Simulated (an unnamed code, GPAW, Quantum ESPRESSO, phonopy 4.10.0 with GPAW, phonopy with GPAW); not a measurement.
# GaAs (F-43m): phonons from several programs, part 3 of 3

Aim: the phonons of GaAs (F-43m) from the forces of several programs and bases.

unnamed code; DFT LDA, scalar-relativistic, plane waves, PAW (first level; the others are named where they enter).

So far, highest frequency (cm⁻¹): step 5 (linear response in the unnamed code) 269.

## (8) From forces to phonons, GPAW LDA (own cell)

Level of this step: DFT LDA, scalar-relativistic, plane waves, GPAW PAW setups (phonopy 4.10.0 with GPAW).

Forces over shifts give the constants, symmetry fills in the rest, and the drift of the forces is removed so that the acoustic modes vanish at Γ. Only wavevectors that fit the supercell are exact.

Input file phonons.py:

```python
import numpy as np
import phonopy

ph = phonopy.load('phonopy_disp.yaml', produce_fc=False, is_nac=False)
f = np.load('forces.npy')
ph.forces = f - f.mean(axis=1, keepdims=True)
ph.produce_force_constants()
ph.symmetrize_force_constants()
ph.run_mesh([2, 2, 2], is_gamma_center=True)
for q, w, x in zip(ph.mesh.qpoints, ph.mesh.weights, ph.mesh.frequencies):
    print('q', np.round(q, 4), 'weight', w, 'THz', np.round(x, 3))
ph.run_mesh([15, 15, 15], is_gamma_center=True)
ph.run_thermal_properties(temperatures=[100, 300], cutoff_frequency=0.05)
for t, F, S, C in zip(*ph.thermal_properties.thermal_properties):
    print(f'T {t:.0f} K  F {F:.3f} kJ/mol  S {S:.3f} J/K/mol  Cv {C:.3f} J/K/mol')
```

On the command line:

```bash
python phonons.py
```

Output:

```text
q [0. 0. 0.] weight 1 THz [-0.     0.     0.     8.217  8.217  8.217]
q [-0.5  0.   0. ] weight 4 THz [1.748 1.748 6.202 7.228 7.988 7.988]
q [-0.5 -0.5  0. ] weight 3 THz [2.203 2.203 6.687 7.206 7.732 7.732]
T 100 K  F 5.674 kJ/mol  S 22.937 J/K/mol  Cv 28.750 J/K/mol
T 300 K  F -3.690 kJ/mol  S 66.032 J/K/mol  Cv 46.200 J/K/mol
```

Worked out from the results:

| Quantity | Value |
| --- | --- |
| mean frequency | 184 cm⁻¹ |
| Debye temperature (second moment) | 377 K |
| logarithmic mean frequency | 156.7 cm⁻¹ |
| highest optical zone-centre mode (no LO-TO term) | 274.1 cm⁻¹ |
| lowest optical zone-centre mode | 274.1 cm⁻¹ |
| lowest mode on the q mesh (acoustic ones at the zone centre apart) | 58.3 cm⁻¹ |
| zero-point energy per atom | 34.22 meV |
| heat capacity at 300 K | 23.10 J/(mol atoms K) |
| vibrational entropy at 300 K | 33.03 J/(mol atoms K) |

No LO-TO term; unit eigenvectors of the mass-weighted matrix. The modes at Γ (shares of kinetic energy by element, %):

| mode | frequency (cm⁻¹) | symmetry | Ga % | As % |
| --- | --- | --- | --- | --- |
| 1 | 0.0 | T2 | 48 | 52 |
| 2 | 0.0 | T2 | 48 | 52 |
| 3 | 0.0 | T2 | 48 | 52 |
| 4 | 274.1 | T2 | 52 | 48 |
| 5 | 274.1 | T2 | 52 | 48 |
| 6 | 274.1 | T2 | 52 | 48 |

Frequencies (cm⁻¹) at each irreducible wavevector; negative means imaginary. Frequencies by wavevector:

| q (fractions) | star | mode 1 | mode 2 | mode 3 | mode 4 | mode 5 | mode 6 |
| --- | --- | --- | --- | --- | --- | --- | --- |
| 0 0 0 | 1 | 0 | 0 | 0 | 274.1 | 274.1 | 274.1 |
| -0.5 0 0 | 4 | 58.3 | 58.3 | 206.9 | 241.1 | 266.5 | 266.5 |
| -0.5 -0.5 0 | 3 | 73.48 | 73.48 | 223.1 | 240.4 | 257.9 | 257.9 |

Phonopy, no LO-TO term. The phonon branches at the labelled points (cm⁻¹):

| point | branch 1 | branch 2 | branch 3 | branch 4 | branch 5 | branch 6 |
| --- | --- | --- | --- | --- | --- | --- |
| Γ | 0 | 0 | 0 | 274 | 274 | 274 |
| halfway | 53 | 53 | 137 | 267 | 267 | 271 |
| X | 74 | 74 | 223 | 240 | 258 | 258 |
| halfway | 72 | 91 | 220 | 232 | 258 | 263 |
| U | 69 | 118 | 208 | 224 | 260 | 269 |
| jump to K | 69 | 118 | 208 | 224 | 260 | 269 |
| halfway | 44 | 78 | 139 | 262 | 269 | 270 |
| Γ | 0 | 0 | 0 | 274 | 274 | 274 |
| halfway | 40 | 40 | 126 | 268 | 270 | 270 |
| L | 58 | 58 | 207 | 241 | 266 | 266 |
| halfway | 68 | 106 | 198 | 232 | 264 | 270 |
| W | 93 | 114 | 212 | 213 | 262 | 269 |
| halfway | 84 | 94 | 217 | 226 | 260 | 265 |
| X | 74 | 74 | 223 | 240 | 258 | 258 |

The phonon branches as a text plot (rows in cm⁻¹):

```
    268 |*********      ***************************************
    257 |        ***********   **             **        *********
    246 |           **        *                 ***
    234 |             ***   **                     ****       ***
    223 |            *** ***                           ***  *****
    211 |           *   **                       ***      ****
    200 |          *      **                        ******
    188 |         *         *                   *
    177 |        *           *                 *
    166 |                     *               *
    154 |       *              *
    143 |                       *            *
    131 |      *          **                *
    120 |     *          *  **   *                     ****
    108 |                     *            *          *    **
     97 |    *          *      *  *                  *    ** *
     86 |              *                  *             **  ***
     74 |   *      *******      *  *                *  *       **
     63 |       ***       ****   *       *       ******
     51 |  *  **              **  * *         ***
     40 |    *                  ** *    *  ***
     29 | * *                     ** **   *
     17 |  *                        *   **
      6 |**                          ***
         Γ           X  U|K            Γ         L        W     X
```

The phonon density of states has structure finer than the step of the table below, so its rows give means over 10 cm⁻¹, whole bins alone (the curve runs from -10 to 292 cm⁻¹). Peaks (cm⁻¹: height): As 60.4: 0.0205, 269.5: 0.101; Ga 69.9: 0.0229, 269.5: 0.104.

Phonopy on the run's constants, 17x17x17 mesh, Gaussian sigma 2.2 cm-1. Phonon density of states against wavenumber; means over each step; values in 1/cm⁻¹/cell:

| wavenumber (cm⁻¹) | As | Ga |
| --- | --- | --- |
| 0 | 3.3e-5 | 2.9e-5 |
| 10 | 3.1e-4 | 2.9e-4 |
| 20 | 0.00114 | 0.00108 |
| 30 | 0.00271 | 0.00260 |
| 40 | 0.00496 | 0.00487 |
| 50 | 0.00970 | 0.00985 |
| 60 | 0.0192 | 0.0204 |
| 70 | 0.0191 | 0.0216 |
| 80 | 0.0118 | 0.0136 |
| 90 | 0.00838 | 0.00928 |
| 100 | 0.00801 | 0.00838 |
| 110 | 0.00846 | 0.00859 |
| 120 | 0.00739 | 0.00729 |
| 130 | 0.00192 | 0.00177 |
| 140 | 0.00199 | 0.00178 |
| 150 | 0.00266 | 0.00237 |
| 160 | 0.00347 | 0.00307 |
| 170 | 0.00448 | 0.00393 |
| 180 | 0.00612 | 0.00539 |
| 190 | 0.00939 | 0.00830 |
| 200 | 0.0128 | 0.0108 |
| 210 | 0.00573 | 0.00296 |
| 220 | 0.00493 | 0.00419 |
| 230 | 0.00941 | 0.0114 |
| 240 | 0.0105 | 0.0125 |
| 250 | 0.00879 | 0.00971 |
| 260 | 0.0424 | 0.0385 |
| 270 | 0.0723 | 0.0735 |
| 280 | 0.00183 | 0.00194 |

Harmonic thermodynamic functions per atom, summed by phonopy over a mesh off the zone centre; melting is ignored. Thermodynamic functions:

| T (K) | F_vib (meV/atom) | S (J/mol-atom/K) | C_V (J/mol-atom/K) |
| --- | --- | --- | --- |
| 0 | 34.22 | 0 | 0 |
| 50 | 33.46 | 4.278 | 6.929 |
| 100 | 29.39 | 11.48 | 14.38 |
| 200 | 10.65 | 24.02 | 21.13 |
| 300 | -19.17 | 33.03 | 23.1 |
| 400 | -57.06 | 39.8 | 23.88 |
| 500 | -101.2 | 45.17 | 24.25 |
| 600 | -150.4 | 49.62 | 24.46 |
| 700 | -203.8 | 53.4 | 24.59 |
| 800 | -260.9 | 56.68 | 24.67 |
| 900 | -321.2 | 59.59 | 24.73 |
| 1000 | -384.3 | 62.2 | 24.77 |

The highest mode goes from 269 cm⁻¹ in the first level to 274 cm⁻¹, in a cell 1.6 % larger.

## (9) The two compared: unnamed-code LDA and GPAW LDA 400 (own cell)

Modes are matched by rank at each shared wavevector, so modes of unlike symmetry can be paired where their order differs.

Worked out from the results:

- root-mean-square difference: 3.86 cm⁻¹
- largest difference: 5.38 cm⁻¹

The 12 of 15 modes that differ most. Frequencies side by side:

| q (reciprocal lattice) | mode | unnamed-code LDA (cm⁻¹) | GPAW LDA 400 (own cell) (cm⁻¹) |
| --- | --- | --- | --- |
| 0 0 0 | 4 | 268.7 | 274.1 |
| 0 0 0 | 5 | 268.7 | 274.1 |
| 0 0 0 | 6 | 268.7 | 274.1 |
| 0 0 -0.5 | 4 | 236.7 | 241.1 |
| 0 0 -0.5 | 5 | 261.6 | 266.5 |
| 0 0 -0.5 | 6 | 261.6 | 266.5 |
| 0 -0.5 -0.5 | 1 | 75.28 | 73.48 |
| 0 -0.5 -0.5 | 2 | 75.28 | 73.48 |
| 0 -0.5 -0.5 | 3 | 220.8 | 223.1 |
| 0 -0.5 -0.5 | 4 | 236 | 240.4 |
| 0 -0.5 -0.5 | 5 | 253.6 | 257.9 |
| 0 -0.5 -0.5 | 6 | 253.6 | 257.9 |

Differences on the mesh leave out the acoustic modes at Γ and count each listed wavevector once.

The largest difference on the solved modes is 5.4 cm⁻¹, 2.0 % of the first level's highest frequency, between 269 and 274 cm⁻¹ as paired by rank.

## (10) Relaxing the cell, Quantum ESPRESSO LDA

A level has its own equilibrium cell, which is sought here; levels that aren't relaxed below take the first one's cell. Plane waves with JTH PAW potentials: the basis doesn't move with the atoms and converges with the cutoff.

This step: DFT LDA, scalar-relativistic, plane waves, JTH PAW pseudopotentials (Quantum ESPRESSO 7.5).

Input file relax.py:

```python
import os
import numpy as np
from ase.io import read, write
from ase.calculators.espresso import Espresso, EspressoProfile
from ase.constraints import FixSymmetry
from ase.optimize import BFGS
from ase.filters import FrechetCellFilter

def calculator(label):
    return Espresso(profile=EspressoProfile(command='mpirun -n 4 pw.x -nk 4', pseudo_dir=os.path.abspath('pseudo')), directory=label,
                    pseudopotentials={'Ga': 'Ga.upf', 'As': 'As.upf'}, kpts=(12, 12, 12),
                    input_data=dict(ecutwfc=68.0, ecutrho=340.0, occupations='smearing', smearing='gaussian', degauss=0.002, conv_thr=1e-10,
                                    mixing_beta=0.7, electron_maxstep=200, tprnfor=True, tstress=True))

atoms = read('POSCAR')
atoms.set_constraint(FixSymmetry(atoms, symprec=1e-3))
atoms.calc = calculator('relax')
opt = BFGS(FrechetCellFilter(atoms), trajectory='relax.traj')
if not opt.run(fmax=0.002, steps=80):
    raise RuntimeError('relaxation not converged')
print('cell', atoms.cell.cellpar().round(4), 'volume per atom', round(atoms.get_volume() / len(atoms), 4))
```

Input file POSCAR:

```
Ga As
 1.0000000000000000
    -2.8015501384864443    0.0000000000000000    2.8015501384864443
    -0.0000000000000000    2.8015501384864443    2.8015501384864443
    -2.8015501384864443    2.8015501384864443    0.0000000000000000
 Ga  As 
   1   1
Direct
 -0.0000000000000000  0.0000000000000000  0.0000000000000000
  0.2500000000000000  0.2500000000000000  0.2499999999999999
```

On the command line:

```bash
python relax.py
```

Output:

```text
[clock times left out]
Step          Energy          fmax
BFGS:    0    -8479.147985        0.002988
BFGS:    1    -8479.147986        0.002322
BFGS:    2    -8479.147981        0.000202
cell [ 3.9616  3.9616  3.9616 60.     60.     60.    ] volume per atom 21.9822
```

Little changed from the start: no atom moved by 0.005 Å and no cell edge by 0.1 %.

Numbers from this step:

```
volume per atom : 21.98 Å³
```

Its volume is that of the first level within 0.05 %. The cutoff is raised for this step, since the stress converges more slowly than the forces and a low one would shrink the cell.

## (11) Forces on displaced supercells, Quantum ESPRESSO LDA (own cell)

Input file forces.py:

```python
import os
import numpy as np
from ase.io import read, write
from ase.calculators.espresso import Espresso, EspressoProfile
from glob import glob

def calculator(label):
    return Espresso(profile=EspressoProfile(command='mpirun -n 4 pw.x -nk 4', pseudo_dir=os.path.abspath('pseudo')), directory=label,
                    pseudopotentials={'Ga': 'Ga.upf', 'As': 'As.upf'}, kpts=(6, 6, 6),
                    input_data=dict(ecutwfc=50.0, ecutrho=250.0, occupations='smearing', smearing='gaussian', degauss=0.002, conv_thr=1e-10,
                                    mixing_beta=0.7, electron_maxstep=200, tprnfor=True, tstress=False))

forces = []
for name in sorted(glob('POSCAR-*')):
    atoms = read(name, format='vasp')
    atoms.calc = calculator(name.replace('POSCAR', 'disp'))
    forces.append(atoms.get_forces())
    print(name, 'energy', round(atoms.get_potential_energy(), 6), 'eV  largest force', round(float(abs(forces[-1]).max()), 5), 'eV/A', flush=True)
np.save('forces.npy', np.array(forces))
```

Input file POSCAR:

```
Ga As
 1.0000000000000000
    -2.8012821000000003    0.0000000000000000    2.8012820999999999
     0.0000000000000000    2.8012821000000003    2.8012820999999990
    -2.8012820999999999    2.8012821000000017    0.0000000000000000
 Ga  As 
   1   1
Direct
 -0.0000000000000000  0.0000000000000000 -0.0000000000000000
  0.2500000000000000  0.2500000000000000  0.2499999999999999
```

Input file displace.py:

```python
import phonopy
from phonopy.interface.calculator import read_crystal_structure, write_supercells_with_displacements

cell, info = read_crystal_structure('POSCAR', interface_mode='vasp')
ph = phonopy.Phonopy(cell, supercell_matrix=[2, 2, 2], primitive_matrix='P')
ph.generate_displacements(distance=0.01)
write_supercells_with_displacements('vasp', ph.supercell, ph.supercells_with_displacements)
ph.save('phonopy_disp.yaml')
print(len(ph.supercells_with_displacements), 'displaced supercells of', len(ph.supercell), 'atoms')
```

On the command line:

```bash
python displace.py
python forces.py
```

Output:

```text
POSCAR-001 energy -67833.138754 eV  largest force 0.07196 eV/A
```

The run was cut off at its time limit.

The time allotted to this level ran out, so this level gives no phonons.

## (12) Displaced cells: too few iterations

One setting is spoiled on purpose, to see what the program and the frequencies make of it.

Edit forces.py of step 11 so:

```diff
@@ -10,3 +10,3 @@
                     input_data=dict(ecutwfc=50.0, ecutrho=250.0, occupations='smearing', smearing='gaussian', degauss=0.002, conv_thr=1e-10,
-                                    mixing_beta=0.7, electron_maxstep=200, tprnfor=True, tstress=False))
+                                    mixing_beta=0.7, electron_maxstep=4, tprnfor=True, tstress=False))
```

Input file POSCAR:

```
Ga As
 1.0000000000000000
    -2.8015501384864443    0.0000000000000000    2.8015501384864443
    -0.0000000000000000    2.8015501384864443    2.8015501384864443
    -2.8015501384864443    2.8015501384864443    0.0000000000000000
 Ga  As 
   1   1
Direct
 -0.0000000000000000  0.0000000000000000  0.0000000000000000
  0.2500000000000000  0.2500000000000000  0.2499999999999999
```

displace.py is that of step 11.

On the command line:

```bash
python displace.py
python forces.py
```

Output:

```text
AssertionError: ((2, 0), 68)
```

The run stopped without converging: “AssertionError: ((2, 0), 68)”.

The fault: too few iterations.

The loop was cut before its tolerance; more steps or better mixing are needed.

## (13) All levels side by side

Results are set side by side.

The reference's highest value is that of its solved modes. Ladder, by row:

| level | volume (Å³/atom) | highest (cm⁻¹) | mean of the real modes (cm⁻¹) | deepest imaginary point, path included (cm⁻¹; 0: none) | zero-point energy (eV/cell) | CPU time (s) | supercell |
| --- | --- | --- | --- | --- | --- | --- | --- |
| unnamed-code LDA | 21.99 | 268.7 | 182.1 | 0 | 0.06772 | 583.9 | 2x2x2 |
| GPAW LDA 400 (own cell) | 22.33 | 274.1 | 184 | 0 | 0.06843 | – | 2x2x2 |

The highest mode spans 268.7 to 274.1 cm⁻¹ over the rows.

## (14) Summary of results

```json
{
  "space group after relaxation": "F-43m",
  "volume per atom": "22.0 Å³",
  "gap on the k-mesh": "0.487 eV",
  "highest optical zone-centre mode (no LO-TO term) (first level)": "268.7 cm⁻¹",
  "lowest mode on the q mesh (acoustic ones at the zone centre apart) (first level)": "59.4 cm⁻¹",
  "zero-point energy per atom (first level)": "33.9 meV",
  "heat capacity at 300 K (first level)": "23.1 J/(mol atoms K)",
  "highest frequency, unnamed-code LDA": "268.7 cm⁻¹",
  "highest frequency, GPAW LDA 400 (own cell)": "274.1 cm⁻¹"
}
```

**Reading.** Each in its own relaxed cell, GPAW LDA 400 misses unnamed-code LDA by 1.4 % of its highest frequency (root mean square). With unnamed-code LDA, GaAs is stable on the wavevectors solved, and its spectrum reaches 269 cm⁻¹. Where modes are paired by rank, a crossing of modes can hide larger changes than these shares show. No phonons were obtained from Quantum ESPRESSO LDA. No LO-TO term was added to the displaced-cell results, so polar modes near Γ lack their splitting. These are harmonic frequencies at zero temperature: anharmonic shifts and linewidths and thermal expansion are left out. The q mesh stands for a supercell only 8.0 Å across, so branches between the solved wavevectors are rough.

Calculation against experiment:

```
                  quantity  measured              LDA       LDA, GPAW  LDA JTH, Quantum ESPRESSO
    lattice constant a (Å)     5.653   5.603 (-0.9 %)  5.632 (-0.4 %)             5.603 (-0.9 %)
band gap (direct gap) (eV)     1.412  0.49 (-0.92 eV)               -                          -
```

Measured values from pmc:9457441 (2022) and arxiv:0805.2212 (2008).

**Verdict.** The lattice constant a is off by -0.9 % at LDA: fair agreement. Of the levels listed, nearest comes LDA, GPAW (-0.4 %). The band gap is off by -0.92 eV: a clear miss. Local and semilocal functionals usually give gaps below the measured ones. Zero-point and thermal motion shift the measured gap. The grades are ours: good and fair within 0.7 and 1.5 % for the lattice constant a. Zero-point motion and thermal expansion are not in the computed lattice constants.

[Host names and launcher messages were left out of these logs when they were recorded.]

[Logs are printed without paths, hosts, clocks, repeated set-up lines and the standing remarks that a program may print on its own settings, such as how far it seeks lower states.]

[Hosts, paths, dates, database ids (printed as entryN), source tags and the programs' standing remarks are cut or masked in the printed files.]
